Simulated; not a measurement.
## Sensitivity of the G0W0 gap of ZnSiAs2 (I-42d)

Aim: change settings of a G0W0 run on ZnSiAs2 (I-42d) and see what moves.

Method: G0W0 on LDA, plane waves, PAW; PAW set soft_1.

### 1. The starting structure

Symmetry: I-42d, No. 122, tetragonal system. Conventional cell: a = 5.607 Å, b = 5.607 Å, c = 10.939 Å, α = 90.00°, β = 90.00°, γ = 90.00°. Nearest to Zn lie 4 As at 2.45 Å. Nearest to Si lie 4 As at 2.37 Å. Nearest to As lie 2 Si at 2.37 Å and 2 Zn at 2.45 Å. Farther neighbours are not listed.

The cell and positions are those that the Materials Project relaxed with its own functionals (PBE, PBE+U or r2SCAN), kept fixed.

### 2. The base run: 4×4×4 mesh, 438 empty bands, screening to 108 eV, PAW set soft_1 files

G0W0 replaces the xc potential by the self-energy, built once from these orbitals. Only a window of levels is corrected, while the sums run over the empty bands that the input names. This step takes PAW set soft_1 files.

Contents of input.yaml:

```yaml
crystal:
  lattice:
    - [-2.8034814401, 2.8034814401, 5.4693400406]
    - [2.8034814401, -2.8034814401, 5.4693400406]
    - [2.8034814401, 2.8034814401, -5.4693400406]
  atoms:
    - { symbol: Zn, position: [0.0, 0.0, 0.0] }
    - { symbol: Zn, position: [0.75, 0.25, 0.5] }
    - { symbol: Si, position: [0.5, 0.5, 0.0] }
    - { symbol: Si, position: [0.25, 0.75, 0.5] }
    - { symbol: As, position: [0.875, 0.86220828, 0.48720828] }
    - { symbol: As, position: [0.13779172, 0.625, 0.01279172] }
    - { symbol: As, position: [0.61220828, 0.125, 0.98720828] }
    - { symbol: As, position: [0.375, 0.38779172, 0.51279172] }
kpoints:
  mp_grid: { grid: [4, 4, 4] }
hamiltonian:
  xc: lda
  pseudopotentials: { kind: paw, paw: { folder: soft_1 }, xc_functional: pbe }
scf:
  occupations: { method: fixed }
gw:
  n_empty_bands: 438
  ecut_chi: 108
  qp_bands: [v2, c2]
  qp_kpoints: band_edges
  screening: { model: contour_deformation }
```

Run with:

```console
$ dft run input.yaml --threads 24 --pin off --max-ram 82944MiB --backend cuda --events-out ev --progress --plain --runs-dir out --devices 1 --max-vram 78GiB
```

Numbers of over 12 decimals in the logs are rounded to 6 here.

Log:

```text
GPUs: using 1 of 1 available (devices: 1).
Engine: dft, aarch64-unknown-linux-gnu
Pseudopotentials: kind: paw
Pseudopotential: Zn, paw, valence charge 12, recommended cutoff 420 eV (normal), soft_1/Zn.paw
Pseudopotential: Si, paw, valence charge 4, recommended cutoff 420 eV (normal), soft_1/Si.paw
Pseudopotential: As, paw, valence charge 15, recommended cutoff 420 eV (normal), soft_1/As.paw
Functional definition: SPW92
  exchange = slater_x
  correlation = pw_c
[...]
Crystal: 8 atoms, lattice volume = 171.945 Å³
Basis set: ecut = 420 eV, 3387 PW (Γ)
Bands: 56, of which v1, the nominal top of the filled ones, is band 46 counted from 1 (45 counted from 0)
Symmetry: 8 space group operations
Space group: I-42d (ITA 122), of the structure as read, at distance tolerance 5.6e-5 Å
k-points: 13 of 64 (time reversal used)
Non-local potential: Zn, projectors of the file, l = 0: 2, l = 1: 2, l = 2: 3, l = 3: 1
Non-local potential: Si, projectors of the file, l = 0: 2, l = 1: 2, l = 2: 1
Non-local potential: As, projectors of the file, l = 0: 2, l = 1: 2, l = 2: 3, l = 3: 1
PAW form: soft (Blöchl's): semilocal exchange-correlation on the pseudo side does not see the compensation charge
PAW frozen core: Zn, regenerated for the run's functional, and the local potential with it (the file was generated under x = pbe(κ = 0.804, μ = 0.219515), c = pbe(β = 0.066725))
PAW frozen core: Si, regenerated for the run's functional, and the local potential with it (the file was generated under x = pbe(κ = 0.804, μ = 0.219515), c = pbe(β = 0.066725))
PAW frozen core: As, regenerated for the run's functional, and the local potential with it (the file was generated under x = pbe(κ = 0.804, μ = 0.219515), c = pbe(β = 0.066725))
PAW one-centre angular grid: Zn, 590 points (default); XC on 64 Gauss nodes
PAW one-centre angular grid: Si, 110 points (default); XC on 64 Gauss nodes
PAW one-centre angular grid: As, 590 points (default); XC on 64 Gauss nodes
Initial density: superposition of atomic densities (chi_scale 0.1, normalization cell, long waves kept (reshape's long-wave potential 0.02 eV rms))
Initial wavefunctions: pseudopotential atomic-orbital guess
[...]
Functional: x = slater, c = lda
SCF iter   1: F=—  HF=-26806.511109 eV  |F-HF|=—  |Δ(HF+E_count)|=         —  Δρ=3.88e-2  dr2=2.10e0  ethr=3.10e-3  ⟨swp⟩=5.0  Hψ=2572  notcnv=0  defer=95
preconditioner: auto → Resta (q_TF=auto, 2.458 Å⁻¹)  ε∞=5.2  [insulator: Δε(μ)=1.034 eV  Ē_g=10.023 eV  n_scr=36 (ndim 8)  ℏωp=20.4 eV  f_vac=0.000  ε∞_Penn≈5.2]
SCF iter   2: F=—  HF=-26806.094840 eV  |F-HF|=—  |Δ(HF+E_count)|=   4.16e-1  Δρ=2.01e-2  dr2=6.15e-1  ethr=2.28e-3  ⟨swp⟩=2.0  Hψ=1090  notcnv=0  defer=93
[...]
SCF iter   6: F=—  HF=-26805.912210 eV  |F-HF|=—  |Δ(HF+E_count)|=   1.47e-4  Δρ=2.31e-4  dr2=8.29e-5  ethr=4.10e-7  ⟨swp⟩=2.0  Hψ=1273  notcnv=0  defer=104
SCF iter   7: F=—  HF=-26805.912194 eV  |F-HF|=—  |Δ(HF+E_count)|=   1.62e-5  Δρ=6.95e-5  dr2=8.90e-6  ethr=9.02e-8  ⟨swp⟩=2.0  Hψ=1280  notcnv=0  defer=71
SCF iter   8: F=—  HF=-26805.912184 eV  |F-HF|=—  |Δ(HF+E_count)|=   9.61e-6  Δρ=2.69e-5  dr2=5.40e-7  ethr=9.68e-9  ⟨swp⟩=2.0  Hψ=1280  notcnv=0  defer=69
SCF iter   9: F=-26805.912185 eV  HF=-26805.912185 eV  |F-HF|=7.62e-9  |Δ(HF+E_count)|=   6.09e-7  Δρ=4.23e-6  dr2=2.26e-8  ethr=1.09e-10  ⟨swp⟩=12.0  Hψ=3451  notcnv=0
SCF 1 converged in 9 iterations: F = -26805.912185 eV  dr2 = 2.26e-8
[...]
NSCF: frozen V_eff on 13 k-points
[...]
SCF converged after 9 iterations
[...]
k-point 12: bands = [... 42 lower, 5.4370, 5.4370, 6.1688, 6.1688, 8.6110, 8.6110, 8.7941, 8.7941, ... 6 higher]
--- G₀W₀: contour deformation, 7 samples at zero and on the imaginary axis and 1 off it, 64 q-points, 438 empty bands' worth ---
  eigenvalues of the whole cell's RPA ε∞ on this k-mesh (on a slab, of 1 + 4πα/V) = 15.9593, 15.9593, 17.7693; static W/v taken at q = 0 is 0.060601
  bands read: the sum over 484 bands ends inside a degenerate multiplet in 1 slot, whose members it reads at an even weight; the widest, k=0: bands 484 to 485 (counted from 1) at 1/2 each
  gw.qp_kpoints: band_edges: 8 of 13 stored k-points solved, in 1 pass; an edge of the gap read off the rows below is read off those points alone
    valence top: of the k-points left out ik 10 came nearest to being solved in a further pass, in band 46 (counted from 1, as in the quasiparticle table): it holds the edge there only if its correction is more favourable than any solved in that band by at least 0.689 eV; those differ by 0.067 eV
    conduction bottom: of the k-points left out ik 10 came nearest to being solved in a further pass, in band 47 (counted from 1, as in the quasiparticle table): it holds the edge there only if its correction is more favourable than any solved in that band by at least 0.579 eV; those differ by 0.466 eV
    ik  band        ε_KS         Σx   Σc(E_QP)       V_xc       Z   E_QP_lin       E_QP  E_QP is
     0    45      7.2395   -17.2277     1.0996   -15.8795  0.7621     6.9897     6.9909  root
     0    46      7.3720   -17.2848     1.1057   -15.9250  0.7618     7.1167     7.1180  root
     0    47      8.3123   -11.4139    -3.8294   -15.9383  0.7702     9.0219     9.0072  root
     0    48      8.4416    -7.2454    -3.6951   -11.1577  0.7768     8.6597     8.6588  root
     1    45      6.1358   -16.2909     1.5058   -14.4884  0.7478     5.8369     5.8392  root
     1    46      7.0379   -17.0527     1.2006   -15.5890  0.7597     6.7734     6.7749  root
     1    47      9.0850    -7.8177    -3.8600   -11.9614  0.7718     9.3706     9.3688  root
     1    48      9.5227   -10.0949    -4.0213   -14.5876  0.7569    10.0002     9.9941  root
[...]
12    45      6.1688   -16.4531     1.6299   -14.5021  0.7495     5.8449     5.8476  root
    12    46      6.1688   -16.4531     1.6299   -14.5021  0.7495     5.8449     5.8476  root
    12    47      8.6110    -7.6502    -3.6764   -11.5557  0.7753     8.8411     8.8400  root
    12    48      8.6110    -7.6502    -3.6764   -11.5557  0.7753     8.8411     8.8400  root
```

It took 11 s on 1 × NVIDIA GB200 (shared by 2 runs) with 24 threads of Arm Neoverse V2, shared host; peak memory 2.2 GiB.

Numbers from this step:

| Quantity | Value |
| --- | --- |
| bands summed | 484 |
| RPA ε∞ on this mesh (eigenvalues) | 15.96, 15.96, 17.77 |
| plane waves in the screening matrix | 445 |
| q-points in the mesh | 64 |
| G0W0 gap on the mesh | 1.541 eV |
| k of the valence top | 0, 0, 0 |
| k of the conduction bottom | 0, 0, 0 |
| starting gap on the mesh | 0.9403 eV |
| Z at the valence top | 0.7618 |
| Z at the conduction bottom | 0.7768 |
| least direct G0W0 gap on the computed points | 1.541 eV |

The gap on the mesh goes from 0.94 eV to 1.54 eV, a correction of +0.60 eV, though a band edge has moved to another state.

### 3. Variant: all filled levels at the zone centre

Changes to input.yaml since step 2:

```diff
@@ -22,6 +22,6 @@
 gw:
-  n_empty_bands: 438
-  ecut_chi: 108
-  qp_bands: [v2, c2]
-  qp_kpoints: band_edges
+  n_empty_bands: 390
+  ecut_chi: 100
+  qp_bands: [lowest, c2]
+  qp_kpoints: [[0, 0, 0]]
   screening: { model: contour_deformation }
```

Log:

```text
GPUs: using 1 of 1 available (devices: 1).
[...]
Crystal: 8 atoms, lattice volume = 171.945 Å³
Basis set: ecut = 420 eV, 3387 PW (Γ)
Bands: 56, of which v1, the nominal top of the filled ones, is band 46 counted from 1 (45 counted from 0)
[... 1 set-up line as in the run before ...]
[...]
k-points: 13 of 64 (time reversal used)
[...]
SCF iter   1: F=—  HF=-26806.511109 eV  |F-HF|=—  |Δ(HF+E_count)|=         —  Δρ=3.88e-2  dr2=2.10e0  ethr=3.10e-3  ⟨swp⟩=5.0  Hψ=2572  notcnv=0  defer=95
[...]
SCF iter   9: F=-26805.912185 eV  HF=-26805.912185 eV  |F-HF|=7.62e-9  |Δ(HF+E_count)|=   6.09e-7  Δρ=4.23e-6  dr2=2.26e-8  ethr=1.09e-10  ⟨swp⟩=12.0  Hψ=3451  notcnv=0
SCF 1 converged in 9 iterations: F = -26805.912185 eV  dr2 = 2.26e-8
[...]
NSCF: frozen V_eff on 13 k-points
[...]
SCF converged after 9 iterations
[...]
`?` marks the rows in doubt; gw_qp.tsv's column doubts and the gw_qp event give each row's grounds
[...]
0     1    -27.9975   -67.5600    12.4010   -51.2707  0.6581   -32.2043   -31.8857  root ?
     0     2    -27.9962   -67.5678    12.4039   -51.2778  0.6578   -32.1999   -31.8822  root ?
     0     3    -27.9959   -67.5631    12.4005   -51.2807  0.6579   -32.1944   -31.8777  root ?
     0     4    -27.9959   -67.5631    12.4005   -51.2807  0.6579   -32.1944   -31.8777  root ?
     0     5    -27.9952   -67.5607    12.3971   -51.2861  0.6581   -32.1885   -31.8726  root ?
     0     6    -27.9952   -67.5607    12.3971   -51.2861  0.6581   -32.1885   -31.8726  root ?
     0     7    -27.9942   -67.5725    12.4015   -51.2898  0.6581   -32.1925   -31.8753  root ?
     0     8    -27.9942   -67.5725    12.4015   -51.2898  0.6581   -32.1925   -31.8753  root ?
[...]
0    17    -27.9046   -67.6276    12.4163   -51.3252  0.6570   -32.0994   -31.7907  root ?
     0    18    -27.9045   -67.6285    12.4163   -51.3261  0.6570   -32.0989   -31.7904  root ?
     0    19    -27.9045   -67.6285    12.4163   -51.3261  0.6570   -32.0989   -31.7904  root ?
     0    20    -27.9045   -67.6285    12.4163   -51.3261  0.6570   -32.0989   -31.7904  root ?
     0    21     -5.7974   -21.1771     6.8075   -14.2758  0.6126    -5.8916    -5.8912  root
     0    22     -3.3998   -22.6335     5.8246   -16.7243  0.6844    -3.4845    -3.4843  root
     0    23     -3.3998   -22.6335     5.8246   -16.7243  0.6844    -3.4845    -3.4843  root
     0    24     -3.3892   -22.5991     5.8189   -16.7003  0.6845    -3.4693    -3.4691  root
     0    25     -1.1549   -19.3780     4.8739   -14.2249  0.6675    -1.4368    -1.4341  root
     0    26      0.3044   -49.2568     9.6669   -38.2669  0.6628    -1.0644    -1.0186  root
     0    27      0.3414   -49.8688     9.7466   -38.7739  0.6632    -1.0525    -1.0069  root
     0    28      0.3414   -49.8688     9.7466   -38.7739  0.6632    -1.0525    -1.0069  root
[...]
0    45      7.2395   -17.2277     1.1307   -15.8795  0.7622     7.0211     7.0220  root
     0    46      7.3720   -17.2848     1.1356   -15.9250  0.7620     7.1469     7.1479  root
     0    47      8.3123   -11.4139    -3.7954   -15.9383  0.7703     9.0586     9.0413  root
     0    48      8.4416    -7.2454    -3.6810   -11.1577  0.7768     8.6739     8.6728  root
```

It took 14 s on 1 × NVIDIA GB200 (shared by 2 runs) with 24 threads; peak memory 1.9 GiB; 37 s of CPU time.

Absolute levels on the run's own zero. QP, by row, the first 40 of 48 rows:

| k index | band | KS (eV) | Sigma_x (eV) | Sigma_c (eV) | Vxc (eV) | Z | QP linearised (eV) | QP (eV) | source | doubts |
| --- | --- | --- | --- | --- | --- | --- | --- | --- | --- | --- |
| 0 | 1 | -28 | -67.56 | 12.4 | -51.27 | 0.6581 | -32.2 | -31.89 | root | energies_apart |
| 0 | 2 | -28 | -67.57 | 12.4 | -51.28 | 0.6578 | -32.2 | -31.88 | root | energies_apart |
| 0 | 3 | -28 | -67.56 | 12.4 | -51.28 | 0.6579 | -32.19 | -31.88 | root | energies_apart |
| 0 | 4 | -28 | -67.56 | 12.4 | -51.28 | 0.6579 | -32.19 | -31.88 | root | energies_apart |
| 0 | 5 | -28 | -67.56 | 12.4 | -51.29 | 0.6581 | -32.19 | -31.87 | root | energies_apart |
| 0 | 6 | -28 | -67.56 | 12.4 | -51.29 | 0.6581 | -32.19 | -31.87 | root | energies_apart |
| 0 | 7 | -27.99 | -67.57 | 12.4 | -51.29 | 0.6581 | -32.19 | -31.88 | root | energies_apart |
| 0 | 8 | -27.99 | -67.57 | 12.4 | -51.29 | 0.6581 | -32.19 | -31.88 | root | energies_apart |
| 0 | 9 | -27.94 | -67.6 | 12.4 | -51.31 | 0.6576 | -32.13 | -31.82 | root | energies_apart |
| 0 | 10 | -27.94 | -67.6 | 12.41 | -51.32 | 0.6575 | -32.13 | -31.82 | root | energies_apart |
| 0 | 11 | -27.94 | -67.6 | 12.41 | -51.32 | 0.6576 | -32.13 | -31.82 | root | energies_apart |
| 0 | 12 | -27.94 | -67.6 | 12.41 | -51.32 | 0.6576 | -32.13 | -31.82 | root | energies_apart |
| 0 | 13 | -27.92 | -67.61 | 12.41 | -51.31 | 0.6571 | -32.11 | -31.8 | root | energies_apart |
| 0 | 14 | -27.92 | -67.61 | 12.41 | -51.31 | 0.657 | -32.11 | -31.8 | root | energies_apart |
| 0 | 15 | -27.92 | -67.62 | 12.41 | -51.32 | 0.657 | -32.11 | -31.8 | root | energies_apart |
| 0 | 16 | -27.92 | -67.62 | 12.41 | -51.32 | 0.657 | -32.11 | -31.8 | root | energies_apart |
| 0 | 17 | -27.9 | -67.63 | 12.42 | -51.33 | 0.657 | -32.1 | -31.79 | root | energies_apart |
| 0 | 18 | -27.9 | -67.63 | 12.42 | -51.33 | 0.657 | -32.1 | -31.79 | root | energies_apart |
| 0 | 19 | -27.9 | -67.63 | 12.42 | -51.33 | 0.657 | -32.1 | -31.79 | root | energies_apart |
| 0 | 20 | -27.9 | -67.63 | 12.42 | -51.33 | 0.657 | -32.1 | -31.79 | root | energies_apart |
| 0 | 21 | -5.797 | -21.18 | 6.808 | -14.28 | 0.6126 | -5.892 | -5.891 | root |  |
| 0 | 22 | -3.4 | -22.63 | 5.825 | -16.72 | 0.6844 | -3.485 | -3.484 | root |  |
| 0 | 23 | -3.4 | -22.63 | 5.825 | -16.72 | 0.6844 | -3.485 | -3.484 | root |  |
| 0 | 24 | -3.389 | -22.6 | 5.819 | -16.7 | 0.6845 | -3.469 | -3.469 | root |  |
| 0 | 25 | -1.155 | -19.38 | 4.874 | -14.22 | 0.6675 | -1.437 | -1.434 | root |  |
| 0 | 26 | 0.3044 | -49.26 | 9.667 | -38.27 | 0.6628 | -1.064 | -1.019 | root |  |
| 0 | 27 | 0.3414 | -49.87 | 9.747 | -38.77 | 0.6632 | -1.052 | -1.007 | root |  |
| 0 | 28 | 0.3414 | -49.87 | 9.747 | -38.77 | 0.6632 | -1.052 | -1.007 | root |  |
| 0 | 29 | 0.382 | -48.47 | 9.464 | -37.68 | 0.6667 | -0.9807 | -0.9374 | root |  |
| 0 | 30 | 0.458 | -49.95 | 9.694 | -38.89 | 0.6673 | -0.9599 | -0.9145 | root |  |
| 0 | 31 | 0.476 | -47.85 | 9.293 | -37.25 | 0.6687 | -0.8679 | -0.8287 | root |  |
| 0 | 32 | 0.4857 | -48.96 | 9.475 | -38.15 | 0.6685 | -0.8943 | -0.8531 | root |  |
| 0 | 33 | 0.5753 | -49.81 | 9.638 | -38.82 | 0.6675 | -0.8159 | -0.7732 | root |  |
| 0 | 34 | 0.5755 | -49.43 | 9.535 | -38.56 | 0.6679 | -0.7916 | -0.7513 | root |  |
| 0 | 35 | 0.5755 | -49.43 | 9.535 | -38.56 | 0.6679 | -0.7916 | -0.7513 | root |  |
| 0 | 36 | 0.8734 | -20.96 | 4.333 | -16.3 | 0.6919 | 0.548 | 0.5502 | root |  |
| 0 | 37 | 2.458 | -17.29 | 3.263 | -13.8 | 0.7115 | 2.236 | 2.237 | root |  |
| 0 | 38 | 3.186 | -15.74 | 2.526 | -12.89 | 0.7179 | 2.865 | 2.867 | root |  |
| 0 | 39 | 3.186 | -15.74 | 2.526 | -12.89 | 0.7179 | 2.865 | 2.867 | root |  |
| 0 | 40 | 3.417 | -17.33 | 2.812 | -14.14 | 0.717 | 3.045 | 3.048 | root |  |

Against the base:

| setting | base | variant |
| --- | --- | --- |
| empty bands | 438 | 390 |
| screening cutoff (eV) | 108 | 100 |
| levels asked | v2 to c2 | lowest to c2 |
| points asked | band edges | [[0, 0, 0]] |

### 4. Variant: norm-conserving files, smooth pair densities

This step: G0W0 on LDA, plane waves, norm-conserving pseudopotentials.

Changes to input.yaml since step 3:

```diff
@@ -18,3 +18,3 @@
   xc: lda
-  pseudopotentials: { kind: paw, paw: { folder: soft_1 }, xc_functional: pbe }
+  pseudopotentials: { kind: nc }
 scf:
@@ -22,6 +22,7 @@
 gw:
-  n_empty_bands: 390
-  ecut_chi: 100
-  qp_bands: [lowest, c2]
-  qp_kpoints: [[0, 0, 0]]
+  n_empty_bands: 279
+  ecut_chi: 80
+  qp_bands: [v2, c2]
+  qp_kpoints: band_edges
   screening: { model: contour_deformation }
+  pair_densities: pseudo
```

Log:

```text
GPUs: using 1 of 1 available (devices: 1).
[...]
Crystal: 8 atoms, lattice volume = 171.945 Å³
Basis set: ecut = 1142.878222 eV, 15123 PW (Γ)
Bands: 65, of which v1, the nominal top of the filled ones, is band 54 counted from 1 (53 counted from 0)
[... 1 set-up line as in the run before ...]
[...]
k-points: 13 of 64 (time reversal used)
[...]
SCF iter   1: F=—  HF=-23139.767930 eV  |F-HF|=—  |Δ(HF+E_count)|=         —  Δρ=5.59e-2  dr2=4.48e0  ethr=3.10e-3  ⟨swp⟩=5.0  Hψ=2887  notcnv=0  defer=103
[...]
SCF iter   8: F=-23138.305769 eV  HF=-23138.305769 eV  |F-HF|=1.11e-8  |Δ(HF+E_count)|=   1.21e-7  Δρ=4.22e-6  dr2=2.42e-8  ethr=9.26e-11  ⟨swp⟩=13.2  Hψ=4037  notcnv=0
SCF 1 converged in 8 iterations: F = -23138.305769 eV  dr2 = 2.42e-8
[...]
G₀W₀ screening: q 1/13
[... further progress lines ...]
[...]
SCF converged after 8 iterations
Free energy (F): -23138.305769 eV
[...]
Internal energy: -23138.305769 eV  (E = F + TS)
E sigma→0 (E₀):  -23138.305769 eV
Fermi energy:    8.487906 eV
[...]
--- Band table (eV; the first three rows and the last of 13) ---
  k-point 0: bands = [... 50 lower, 6.0805, 8.3555, 8.3555, 8.4879, 9.4199, 9.5602, 10.1271, 11.4260, ... 3 higher]
  k-point 1: bands = [... 50 lower, 6.4562, 6.8550, 7.2541, 8.1546, 10.2028, 10.6350, 11.1238, 11.8596, ... 3 higher]
  k-point 2: bands = [... 50 lower, 7.3481, 7.3481, 7.8451, 7.8451, 9.6003, 9.6003, 11.1265, 11.1265, ... 3 higher]
  k-point 12: bands = [... 50 lower, 6.5544, 6.5544, 7.2865, 7.2865, 9.7288, 9.7288, 9.9111, 9.9111, ... 3 higher]
[...]
0    53      8.3555   -16.1763     1.5499   -14.0672  0.7639     7.7882     7.7963  root
     0    54      8.4879   -16.1980     1.5485   -14.0856  0.7638     7.9157     7.9240  root
     0    55      9.4199    -9.7839    -3.5476   -13.6605  0.7703     9.7511     9.7489  root
     0    56      9.5602    -6.2328    -3.6559   -10.0884  0.7773     9.7606     9.7598  root
     1    53      7.2541   -15.2470     1.8189   -12.9176  0.7492     6.7356     6.7436  root
     1    54      8.1546   -16.0414     1.6347   -13.8517  0.7614     7.5914     7.5996  root
     1    55     10.2028    -6.6759    -3.7690   -10.6743  0.7724    10.4334    10.4322  root
     1    56     10.6350    -8.6034    -3.7040   -12.4729  0.7575    10.8011    10.8005  root
[...]
12    53      7.2865   -15.6829     2.0115   -13.1277  0.7509     6.7336     6.7429  root
    12    54      7.2865   -15.6829     2.0115   -13.1277  0.7509     6.7336     6.7429  root
    12    55      9.7288    -6.6194    -3.6079   -10.4164  0.7759     9.9186     9.9179  root
    12    56      9.7288    -6.6194    -3.6079   -10.4164  0.7759     9.9186     9.9179  root
```

Elapsed: 15 s, on 1 × NVIDIA GB200 (shared by 2 runs) with 24 threads; peak memory 3.1 GiB; 52 s of CPU time.

The G0W0 gap on the mesh is 1.825 eV.

Against the base:

| setting | base | variant |
| --- | --- | --- |
| files | PAW set soft_1 | norm-conserving |
| empty bands | 438 | 279 |
| screening cutoff (eV) | 108 | 80 |
| pair densities | - | pseudo |

| quantity | variant | base |
| --- | --- | --- |
| starting gap on the mesh | 0.932 | 0.940 |
| G0W0 gap on the mesh | 1.825 | 1.541 |
| least direct G0W0 gap on the computed points | 1.825 | 1.541 |
| Z at the valence top | 0.764 | 0.762 |
| Z at the conduction bottom | 0.770 | 0.777 |

### 5. What came out

| Quantity | Value |
| --- | --- |
| base | 1.54 eV, 11 s |
| all filled levels at the zone centre | direct gap at the listed points 1.52 eV, 14 s |
| norm-conserving files, smooth pair densities | 1.82 eV, 15 s |

All filled levels at the zone centre: only the listed points were computed; the least direct gap there is 1.52 eV, with empty bands, screening cutoff, levels asked and points asked changed against the base. Norm-conserving files, smooth pair densities: the gap moves by +0.28 eV (the plane-wave cutoff goes from 420 to 1142.88 eV). The variant differs from the base in files, empty bands, screening cutoff and pair densities together, so the change can't be laid to one of them. All runs here use a coarse mesh and modest cutoffs; they test settings and are not final values. The many-body steps are scalar-relativistic: spin-orbit coupling is not in them.

[Paths, hosts, dates, memory and timing lines, banners, echoed tables and standing remarks are left out of the program output.]

[Logs are printed without paths, hosts, clocks, repeated set-up lines and the standing remarks that a program may print on its own settings, such as how far it seeks lower states.]

[Runs of the session that timed out or met a known fault of the program may be left out.]

[Cells called generated may have been cut or substituted from an entry of the Crystallography Open Database or the Materials Project.]

[Hosts, paths, dates, database ids (printed as entryN), source tags and the programs' standing remarks are cut or masked in the printed files.]
